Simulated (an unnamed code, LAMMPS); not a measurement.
**Charge trapping in glassy 60SiO2-40Na2O (mol %) (195 atoms)**

Aim: add and remove one electron in glassy 60SiO2-40Na2O (mol %) (195 atoms), with atoms held and relaxed, and read trapping energy and localisation.

Main program and level: unnamed code; Kohn-Sham DFT, LDA, PAW (set soft_2), plane waves.

**1. The structure**

The cell holds 195 atoms: 39 Si, 52 Na and 104 O. Its edges and angles: a = 14.304 Å, b = 14.304 Å, c = 14.304 Å, α = 90.0°, β = 90.0°, γ = 90.0°. 195 atoms (39 Si, 52 Na, 104 O) placed at random at 2.24 g/cm³, melted at 4000 K for 10 ps at fixed volume with the Morse and Coulomb pair potential with partial charges (Pedone, Malavasi, Menziani, Cormack and Segre, J. Phys. Chem. B 110, 11780 (2006)). Quenched from 4000 K to 300 K at 20 K/ps and fixed volume, held 5 ps.

Limits known from the start: The quench rate of 20 K/ps is many orders above laboratory rates, so the cell is likely richer in defects and strain than a real sample. The network of bonds at the start is that of the classical potential that made the cell, and needn't be the one that DFT or experiment would give. Sampling is at Γ alone, for a cell whose shortest periodic width is 14 Å.

**2. Single point at the start**

The forces at the start show how far the geometry lies from a minimum of this functional.

Input file input.yaml:

```yaml
crystal:
  lattice:
    - [14.3036, 0.0, 0.0]
    - [0.0, 14.3036, 0.0]
    - [0.0, 0.0, 14.3036]
  atoms:
    - { symbol: Si, position: [0.4187, 0.98078, 0.01068] }
    - { symbol: Si, position: [0.1821, 0.57946, 0.32562] }
    - { symbol: Si, position: [0.32583, 0.56521, 0.91155] }
    - { symbol: Si, position: [0.71911, 0.55161, 0.98229] }
    - { symbol: Si, position: [0.51496, 0.31532, 0.72249] }
    - { symbol: Si, position: [0.28448, 0.74361, 0.02918] }
    - { symbol: Si, position: [0.31221, 0.25, 0.24884] }
    - { symbol: Si, position: [0.81422, 0.25315, 0.42366] }
    - { symbol: Si, position: [0.04649, 0.05375, 0.70188] }
    - { symbol: Si, position: [0.00696, 0.21369, 0.31284] }
    - { symbol: Si, position: [0.71214, 0.34379, 0.25162] }
    - { symbol: Si, position: [0.86733, 0.43343, 0.55326] }
    - { symbol: Si, position: [0.85366, 0.85225, 0.43549] }
    - { symbol: Si, position: [0.89533, 0.68795, 0.29921] }
    - { symbol: Si, position: [0.63643, 0.84111, 0.50527] }
    - { symbol: Si, position: [0.91693, 0.70363, 0.77035] }
    - { symbol: Si, position: [0.15957, 0.90256, 0.58432] }
    - { symbol: Si, position: [0.28249, 0.40852, 0.40505] }
    - { symbol: Si, position: [0.98509, 0.30642, 0.86012] }
    - { symbol: Si, position: [0.00354, 0.53168, 0.86623] }
    - { symbol: Si, position: [0.43676, 0.10478, 0.6872] }
    - { symbol: Si, position: [0.45484, 0.72753, 0.18568] }
    - { symbol: Si, position: [0.48176, 0.38385, 0.50387] }
    - { symbol: Si, position: [0.18174, 0.60501, 0.7551] }
    - { symbol: Si, position: [0.12511, 0.25557, 0.6945] }
    - { symbol: Si, position: [0.66847, 0.02524, 0.21758] }
    - { symbol: Si, position: [0.99543, 0.56351, 0.44452] }
    - { symbol: Si, position: [0.80056, 0.53279, 0.18522] }
    - { symbol: Si, position: [0.5768, 0.13915, 0.04688] }
    - { symbol: Si, position: [0.85273, 0.95354, 0.09737] }
    - { symbol: Si, position: [0.50789, 0.89658, 0.32032] }
    - { symbol: Si, position: [0.55713, 0.80463, 0.00985] }
    [... 157 atom lines left out ...]
    - { symbol: O, position: [0.10575, 0.94362, 0.24535] }
    - { symbol: O, position: [0.89903, 0.39413, 0.65353] }
    - { symbol: O, position: [0.09415, 0.96408, 0.6521] }
    - { symbol: O, position: [0.59801, 0.32649, 0.23702] }
    - { symbol: O, position: [0.0855, 0.23797, 0.40001] }
    - { symbol: O, position: [0.46924, 0.80906, 0.25905] }
kpoints:
  mp_grid: { grid: [1, 1, 1] }
hamiltonian:
  xc: lda
scf:
  occupations: { method: fermi_dirac, width: 0.05 }
output:
  forces: true
```

The run is started by

```
> dft run input.yaml --threads 4 --pin off --max-ram 15872MiB --backend cpu --events-out ev --progress --plain --runs-dir out
```

Numbers of over 12 decimals in the logs are rounded to 6 here.

Log:

```text
[...]
Pseudopotentials: kind: paw
Pseudopotential: Si, paw, valence charge 4, recommended cutoff 420 eV (normal), Si.paw
Pseudopotential: Na, paw, valence charge 9, recommended cutoff 420 eV (normal), Na.paw
Pseudopotential: O, paw, valence charge 6, recommended cutoff 420 eV (normal), O.paw
[... 3 lines on functional and potentials left out ...]
Crystal: 195 atoms, lattice volume = 2926.416 Å³
Basis set: ecut = 420 eV, 57363 PW (Γ)
Bands: 819, of which v1, the nominal top of the filled ones, is band 624 counted from 1 (623 counted from 0)
Symmetry: 1 space group operations
Space group: P1 (ITA 1), of the structure as read, at distance tolerance 1.4e-4 Å
k-points: 1
[... 10 lines on functional and potentials left out ...]
Initial density: superposition of atomic densities (neutral atoms: chi_scale 0, normalization atom), corrected by the library's trained network
Initial wavefunctions: pseudopotential atomic-orbital guess
[...]
SCF iter   1: F=—  HF=-157938.242857 eV  |F-HF|=—  |Δ(HF+E_count)|=         —  Δρ=1.27e-2  dr2=4.29e0  ethr=1.77e-3  ⟨swp⟩=5.0  Hψ=3091  notcnv=0  defer=154
preconditioner: auto → Resta (q_TF=auto, 2.367 Å⁻¹)  ε∞=2.6  [insulator: Δε(μ)=1.823 eV  Ē_g=18.628 eV  σ=0.050 eV  W_gap=1.00  n_scr=690 (ndim 8)  ℏωp=23.2 eV  f_vac=0.214  D(μ)=0.00/eV (n_scr^D=0)  ε∞_Penn≈2.6]
SCF iter   2: F=—  HF=-157936.955021 eV  |F-HF|=—  |Δ(HF+E_count)|=    1.29e0  Δρ=4.30e-3  dr2=2.64e-1  ethr=3.44e-4  ⟨swp⟩=2.0  Hψ=1305  notcnv=0  defer=190
SCF iter   3: F=—  HF=-157936.880227 eV  |F-HF|=—  |Δ(HF+E_count)|=   7.48e-2  Δρ=1.48e-3  dr2=6.27e-2  ethr=2.11e-5  ⟨swp⟩=2.0  Hψ=997  notcnv=0  defer=94
automatic band count: iteration 3 solves 723 bands in place of 819: the levels show a gap, and the empty bands left out lie too high to hold charge; the band table lists the bands solved (type scf.n_extra_bands for more)
SCF iter   4: F=—  HF=-157936.867195 eV  |F-HF|=—  |Δ(HF+E_count)|=   1.30e-2  Δρ=8.37e-4  dr2=2.05e-2  ethr=5.02e-6  ⟨swp⟩=2.0  Hψ=966  notcnv=0  defer=94
SCF iter   5: F=—  HF=-157936.862020 eV  |F-HF|=—  |Δ(HF+E_count)|=   5.18e-3  Δρ=1.97e-4  dr2=1.65e-3  ethr=1.64e-6  ⟨swp⟩=3.0  Hψ=1045  notcnv=0  defer=94
[...]
SCF iter  10: F=—  HF=-157936.866598 eV  |F-HF|=—  |Δ(HF+E_count)|=   2.60e-7  Δρ=3.05e-6  dr2=3.71e-7  ethr=1.84e-10  ⟨swp⟩=2.0  Hψ=1045  notcnv=0  defer=94
SCF iter  11: F=-157936.866598 eV  HF=-157936.866598 eV  |F-HF|=4.20e-8  |Δ(HF+E_count)|=   3.07e-7  Δρ=1.15e-6  dr2=5.26e-8  ethr=8.01e-12  ⟨swp⟩=4.0  Hψ=2290  notcnv=0
SCF 1 converged in 11 iterations: F = -157936.866598 eV  dr2 = 5.26e-8
[...]
SCF converged after 11 iterations
Free energy (F): -157936.866598 eV
Harris-Foulkes:  -157936.866598 eV  (|F-HF|=4.20e-8)
Internal energy: -157936.866598 eV  (E = F + TS)
E sigma→0 (E₀):  -157936.866598 eV
Entropy (-TS):   -0.000000 eV (-0.000 meV/atom)
Fermi energy:    4.043054 eV
--- Per-component energies (eV) ---
[...]
Σ components = -157936.866598   (vs F -157936.866598, Δ=0.00e0)
--- Forces (eV/Å), atoms counted from 1 ---
  atom   1  Si     2.93142308    -0.05291609    -0.95927252
  atom   2  Si    -1.66387033    -0.89227520    -0.46552705
  atom   3  Si    -0.54105401    -2.40214601     1.96458537
  atom   4  Si     1.25268201     1.12544383    -0.63815874
[...]
atom 195  O      0.41330067     1.13894890     1.17408358
  max |Σ_I F_I| component: 4.79e-4 eV/Å
```

Run time: 55 s. Hardware: 4 threads of Intel Xeon Platinum 8259CL at 2.50GHz (Skylake/Cascade Lake), shared host; peak memory 4.9 GiB.

The column dr2 measures how far the density is from self-consistency, as an energy; F and HF (Harris–Foulkes) agree once it is small.

The r.m.s. force at the start is 1.2 eV/Å.

**3. Relaxation**

The atoms are relaxed in the fixed cell, aiming at the force tolerance of the input.

Input file input.yaml:

```yaml
crystal:
  lattice:
    - [14.3036, 0.0, 0.0]
    - [0.0, 14.3036, 0.0]
    - [0.0, 0.0, 14.3036]
  atoms:
    [... the 195 atom lines of step 2 ...]
kpoints:
  mp_grid: { grid: [1, 1, 1] }
hamiltonian:
  xc: lda
scf:
  occupations: { method: fermi_dirac, width: 0.05 }
output:
  forces: true
relax:
  f_tol: 0.05
  max_steps: 120
```

Log:

```text
[...]
Crystal: 195 atoms, lattice volume = 2926.416 Å³
Basis set: ecut = 420 eV, 57363 PW (Γ)
Bands: 819, of which v1, the nominal top of the filled ones, is band 624 counted from 1 (623 counted from 0)
Symmetry: 1 space group operations
[...]
k-points: 1
[...]
SCF iter   1: F=—  HF=-157938.242858 eV  |F-HF|=—  |Δ(HF+E_count)|=         —  Δρ=1.27e-2  dr2=4.29e0  ethr=1.77e-3  ⟨swp⟩=5.0  Hψ=3091  notcnv=0  defer=154
[...]
SCF iter   7: F=—  HF=-157936.866594 eV  |F-HF|=—  |Δ(HF+E_count)|=   6.41e-5  Δρ=5.89e-5  dr2=9.55e-5  ethr=2.00e-8  ⟨swp⟩=2.0  Hψ=993  notcnv=0  defer=190
SCF iter   8: F=-157936.866597 eV  HF=-157936.866593 eV  |F-HF|=4.22e-6  |Δ(HF+E_count)|=   1.36e-6  Δρ=1.00e-5  dr2=4.30e-6  ethr=5.01e-9  ⟨swp⟩=4.0  Hψ=2016  notcnv=0
SCF 1 converged in 8 iterations: F = -157936.866597 eV  dr2 = 4.30e-6
[...]
relax step   1: F+E_penalty+E_count = -157936.86659734 eV  Δ(F+E_penalty+E_count) = +0.000e0 eV  max|allowed force component| = 5.278e0 eV/Å  Δτ_max = 0.0000 Å  (8 SCF iters, dr2 threshold 6.25e-5 eV, accepted)
[...]
relax step   2: F+E_penalty+E_count = -157945.44549901 eV  Δ(F+E_penalty+E_count) = -8.579e0 eV  max|allowed force component| = 3.573e0 eV/Å  Δτ_max = 0.1949 Å  (7 SCF iters, dr2 threshold 1.00e-4 eV, accepted)
[...]
relax step   3: F+E_penalty+E_count = -157951.07181001 eV  Δ(F+E_penalty+E_count) = -5.626e0 eV  max|allowed force component| = 1.014e0 eV/Å  Δτ_max = 0.1950 Å  (7 SCF iters, dr2 threshold 1.00e-4 eV, accepted)
relax step   4: F+E_penalty+E_count = -157952.84163302 eV  Δ(F+E_penalty+E_count) = -1.770e0 eV  max|allowed force component| = 7.013e-1 eV/Å  Δτ_max = 0.1950 Å  (7 SCF iters, dr2 threshold 8.29e-5 eV, accepted)
relax step   5: F+E_penalty+E_count = -157953.64520863 eV  Δ(F+E_penalty+E_count) = -8.036e-1 eV  max|allowed force component| = 4.975e-1 eV/Å  Δτ_max = 0.1928 Å  (7 SCF iters, dr2 threshold 3.96e-5 eV, accepted)
relax step   6: F+E_penalty+E_count = -157954.10031475 eV  Δ(F+E_penalty+E_count) = -4.551e-1 eV  max|allowed force component| = 4.838e-1 eV/Å  Δτ_max = 0.2000 Å  (6 SCF iters, dr2 threshold 1.00e-4 eV, accepted)
relax step   7: F+E_penalty+E_count = -157954.56093492 eV  Δ(F+E_penalty+E_count) = -4.606e-1 eV  max|allowed force component| = 4.364e-1 eV/Å  Δτ_max = 0.1941 Å  (6 SCF iters, dr2 threshold 1.00e-4 eV, accepted)
relax step   8: F+E_penalty+E_count = -157954.86709482 eV  Δ(F+E_penalty+E_count) = -3.062e-1 eV  max|allowed force component| = 2.968e-1 eV/Å  Δτ_max = 0.1951 Å  (7 SCF iters, dr2 threshold 1.00e-4 eV, accepted)
relax step   9: F+E_penalty+E_count = -157955.06315305 eV  Δ(F+E_penalty+E_count) = -1.961e-1 eV  max|allowed force component| = 1.920e-1 eV/Å  Δτ_max = 0.2000 Å  (7 SCF iters, dr2 threshold 4.08e-5 eV, accepted)
relax step  10: F+E_penalty+E_count = -157955.21218759 eV  Δ(F+E_penalty+E_count) = -1.490e-1 eV  max|allowed force component| = 1.324e-1 eV/Å  Δτ_max = 0.1953 Å  (7 SCF iters, dr2 threshold 1.54e-5 eV, accepted)
relax step  11: F+E_penalty+E_count = -157955.28082891 eV  Δ(F+E_penalty+E_count) = -6.864e-2 eV  max|allowed force component| = 1.227e-1 eV/Å  Δτ_max = 0.1961 Å  (7 SCF iters, dr2 threshold 7.33e-6 eV, accepted)
relax step  12: F+E_penalty+E_count = -157955.38144423 eV  Δ(F+E_penalty+E_count) = -1.006e-1 eV  max|allowed force component| = 9.852e-2 eV/Å  Δτ_max = 0.2000 Å  (7 SCF iters, dr2 threshold 7.15e-6 eV, accepted)
relax step  13: F+E_penalty+E_count = -157955.44015292 eV  Δ(F+E_penalty+E_count) = -5.871e-2 eV  max|allowed force component| = 1.177e-1 eV/Å  Δτ_max = 0.2000 Å  (7 SCF iters, dr2 threshold 6.26e-6 eV, accepted)
relax step  14: F+E_penalty+E_count = -157955.45558960 eV  Δ(F+E_penalty+E_count) = -1.544e-2 eV  max|allowed force component| = 2.151e-1 eV/Å  Δτ_max = 0.1957 Å  (7 SCF iters, dr2 threshold 8.93e-6 eV, accepted)
relax step  15: F+E_penalty+E_count = -157955.48426739 eV  Δ(F+E_penalty+E_count) = -2.868e-2 eV  max|allowed force component| = 1.752e-1 eV/Å  Δτ_max = 0.2000 Å  (6 SCF iters, dr2 threshold 4.63e-5 eV, accepted)
relax step  16: F+E_penalty+E_count = -157955.53198917 eV  Δ(F+E_penalty+E_count) = -4.772e-2 eV  max|allowed force component| = 1.031e-1 eV/Å  Δτ_max = 0.2000 Å  (7 SCF iters, dr2 threshold 2.03e-5 eV, accepted)
relax step  17: F+E_penalty+E_count = -157955.55777205 eV  Δ(F+E_penalty+E_count) = -2.578e-2 eV  max|allowed force component| = 7.100e-2 eV/Å  Δτ_max = 0.2000 Å  (8 SCF iters, dr2 threshold 3.68e-6 eV, accepted)
relax step  18: F+E_penalty+E_count = -157955.56363901 eV  Δ(F+E_penalty+E_count) = -5.867e-3 eV  max|allowed force component| = 1.182e-1 eV/Å  Δτ_max = 0.0776 Å  (9 SCF iters, accepted)
relax step  19: F+E_penalty+E_count = -157955.57602939 eV  Δ(F+E_penalty+E_count) = -1.239e-2 eV  max|allowed force component| = 8.461e-2 eV/Å  Δτ_max = 0.1048 Å  (7 SCF iters, dr2 threshold 6.63e-6 eV, accepted)
relax step  20: F+E_penalty+E_count = -157955.58530929 eV  Δ(F+E_penalty+E_count) = -9.280e-3 eV  max|allowed force component| = 2.547e-2 eV/Å  Δτ_max = 0.0579 Å  (7 SCF iters, dr2 threshold 3.67e-6 eV, accepted)
relax step  21: F+E_penalty+E_count = -157955.58530949 eV  Δ(F+E_penalty+E_count) = -1.962e-7 eV  max|allowed force component| = 2.544e-2 eV/Å  Δτ_max = 0.0000 Å  (4 SCF iters, accepted)
relax step  22: F+E_penalty+E_count = -157955.59016745 eV  Δ(F+E_penalty+E_count) = -4.858e-3 eV  max|allowed force component| = 3.987e-2 eV/Å  Δτ_max = 0.1020 Å  (9 SCF iters, accepted)
relax step  23: F+E_penalty+E_count = -157955.59285200 eV  Δ(F+E_penalty+E_count) = -2.685e-3 eV  max|allowed force component| = 5.040e-2 eV/Å  Δτ_max = 0.0505 Å  (9 SCF iters, accepted)
relax step  24: F+E_penalty+E_count = -157955.59589158 eV  Δ(F+E_penalty+E_count) = -3.040e-3 eV  max|allowed force component| = 4.996e-2 eV/Å  Δτ_max = 0.0495 Å  (6 SCF iters, dr2 threshold 2.54e-6 eV, accepted)
relax step  25: F+E_penalty+E_count = -157955.59589192 eV  Δ(F+E_penalty+E_count) = -3.401e-7 eV  max|allowed force component| = 4.993e-2 eV/Å  Δτ_max = 0.0000 Å  (3 SCF iters, accepted)
relax step  26: F+E_penalty+E_count = -157955.59958317 eV  Δ(F+E_penalty+E_count) = -3.691e-3 eV  max|allowed force component| = 8.543e-2 eV/Å  Δτ_max = 0.0926 Å  (9 SCF iters, accepted)
relax step  27: F+E_penalty+E_count = -157955.60396817 eV  Δ(F+E_penalty+E_count) = -4.385e-3 eV  max|allowed force component| = 8.372e-2 eV/Å  Δτ_max = 0.1274 Å  (6 SCF iters, dr2 threshold 7.29e-6 eV, accepted)
relax step  28: F+E_penalty+E_count = -157955.60956908 eV  Δ(F+E_penalty+E_count) = -5.601e-3 eV  max|allowed force component| = 1.036e-1 eV/Å  Δτ_max = 0.1801 Å  (7 SCF iters, dr2 threshold 6.73e-6 eV, accepted)
relax step  29: F+E_penalty+E_count = -157955.62145435 eV  Δ(F+E_penalty+E_count) = -1.189e-2 eV  max|allowed force component| = 1.240e-1 eV/Å  Δτ_max = 0.1400 Å  (6 SCF iters, dr2 threshold 1.03e-5 eV, accepted)
relax step  30: F+E_penalty+E_count = -157955.64137632 eV  Δ(F+E_penalty+E_count) = -1.992e-2 eV  max|allowed force component| = 1.422e-1 eV/Å  Δτ_max = 0.1950 Å  (7 SCF iters, dr2 threshold 1.54e-5 eV, accepted)
[...]
relax step  34: F+E_penalty+E_count = -157955.79926843 eV  Δ(F+E_penalty+E_count) = -2.573e-2 eV  max|allowed force component| = 9.981e-2 eV/Å  Δτ_max = 0.2000 Å  (7 SCF iters, dr2 threshold 6.38e-6 eV, accepted)
relax step  35: F+E_penalty+E_count = -157955.80720659 eV  Δ(F+E_penalty+E_count) = -7.938e-3 eV  max|allowed force component| = 1.125e-1 eV/Å  Δτ_max = 0.1951 Å  (7 SCF iters, dr2 threshold 4.95e-6 eV, accepted)
relax step  36: F+E_penalty+E_count = -157955.81487349 eV  Δ(F+E_penalty+E_count) = -7.667e-3 eV  max|allowed force component| = 1.070e-1 eV/Å  Δτ_max = 0.0731 Å  (6 SCF iters, dr2 threshold 9.82e-6 eV, accepted)
relax step  37: F+E_penalty+E_count = -157955.83187222 eV  Δ(F+E_penalty+E_count) = -1.700e-2 eV  max|allowed force component| = 8.349e-2 eV/Å  Δτ_max = 0.2000 Å  (7 SCF iters, dr2 threshold 1.04e-5 eV, accepted)
relax step  38: F+E_penalty+E_count = -157955.84541928 eV  Δ(F+E_penalty+E_count) = -1.355e-2 eV  max|allowed force component| = 1.023e-1 eV/Å  Δτ_max = 0.1974 Å  (7 SCF iters, dr2 threshold 4.24e-6 eV, accepted)
relax step  39: F+E_penalty+E_count = -157955.84627866 eV  Δ(F+E_penalty+E_count) = -8.594e-4 eV  max|allowed force component| = 1.676e-1 eV/Å  Δτ_max = 0.1634 Å  (7 SCF iters, dr2 threshold 6.36e-6 eV, accepted)
relax step  40: F+E_penalty+E_count = -157955.86448588 eV  Δ(F+E_penalty+E_count) = -1.821e-2 eV  max|allowed force component| = 1.962e-1 eV/Å  Δτ_max = 0.2000 Å  (7 SCF iters, dr2 threshold 2.81e-5 eV, accepted)
relax step  41: F+E_penalty+E_count = -157955.89744338 eV  Δ(F+E_penalty+E_count) = -3.296e-2 eV  max|allowed force component| = 1.261e-1 eV/Å  Δτ_max = 0.2000 Å  (6 SCF iters, dr2 threshold 3.85e-5 eV, accepted)
relax step  42: F+E_penalty+E_count = -157955.89612954 eV  Δ(F+E_penalty+E_count) = +1.314e-3 eV  max|allowed force component| = 3.317e-1 eV/Å  Δτ_max = 0.1923 Å  (7 SCF iters, dr2 threshold 6.57e-6 eV, rejected (line search))
relax step  43: F+E_penalty+E_count = -157955.91836366 eV  Δ(F+E_penalty+E_count) = -2.092e-2 eV  max|allowed force component| = 5.292e-2 eV/Å  Δτ_max = 0.0962 Å  (9 SCF iters, accepted)
[...]
relax step  44: F+E_penalty+E_count = -157955.92461964 eV  Δ(F+E_penalty+E_count) = -6.256e-3 eV  max|allowed force component| = 4.135e-2 eV/Å  Δτ_max = 0.1000 Å  (9 SCF iters, accepted)
SCF converged after 9 iterations
Free energy (F): -157955.924620 eV
[...]
Internal energy: -157955.924620 eV  (E = F + TS)
E sigma→0 (E₀):  -157955.924620 eV
Fermi energy:    3.838591 eV
[...]
Σ components = -157955.924620   (vs F -157955.924620, Δ=0.00e0)
--- Forces (eV/Å), atoms counted from 1 ---
  atom   1  Si     0.02169856    -0.00067739    -0.00022115
  atom   2  Si     0.03438212     0.04135502    -0.03009367
  atom   3  Si    -0.01850050    -0.01170246    -0.00964280
  atom   4  Si    -0.00051207    -0.01992900     0.00349556
[...]
atom 195  O      0.00170894     0.00528115    -0.00307274
  max |Σ_I F_I| component: 3.27e-4 eV/Å
--- Relaxed structure (44 steps of the walk, 43 accepted, 0 SCFs on fresh bases) ---
  F+E_penalty+E_count = -157955.92461964 eV   max|allowed force component| = 4.135e-2 eV/Å
  atoms:
    - { symbol: Si, position: [0.420158, 0.997086, 0.0051064] }
    - { symbol: Si, position: [0.181991, 0.547304, 0.346480] }
    - { symbol: Si, position: [0.329952, 0.567841, 0.938547] }
    - { symbol: Si, position: [0.720435, 0.566456, 0.995186] }
[...]
- { symbol: O, position: [0.453773, 0.813172, 0.278011] }
```

Run time: 29 min. Hardware: 4 threads; peak memory 5 GiB; 1.8 h of CPU time.

The relaxation converged after 44 steps, 19.1 eV below its start, with a largest force component of 0.041 eV/Å.

[end of part 1 of 3]

[Logs are printed without paths, hosts, clocks, repeated set-up lines and the standing remarks that a program may print on its own settings, such as how far it seeks lower states.]

[Hosts, paths, dates, database ids (printed as entryN), source tags and the programs' standing remarks are cut or masked in the printed files.]
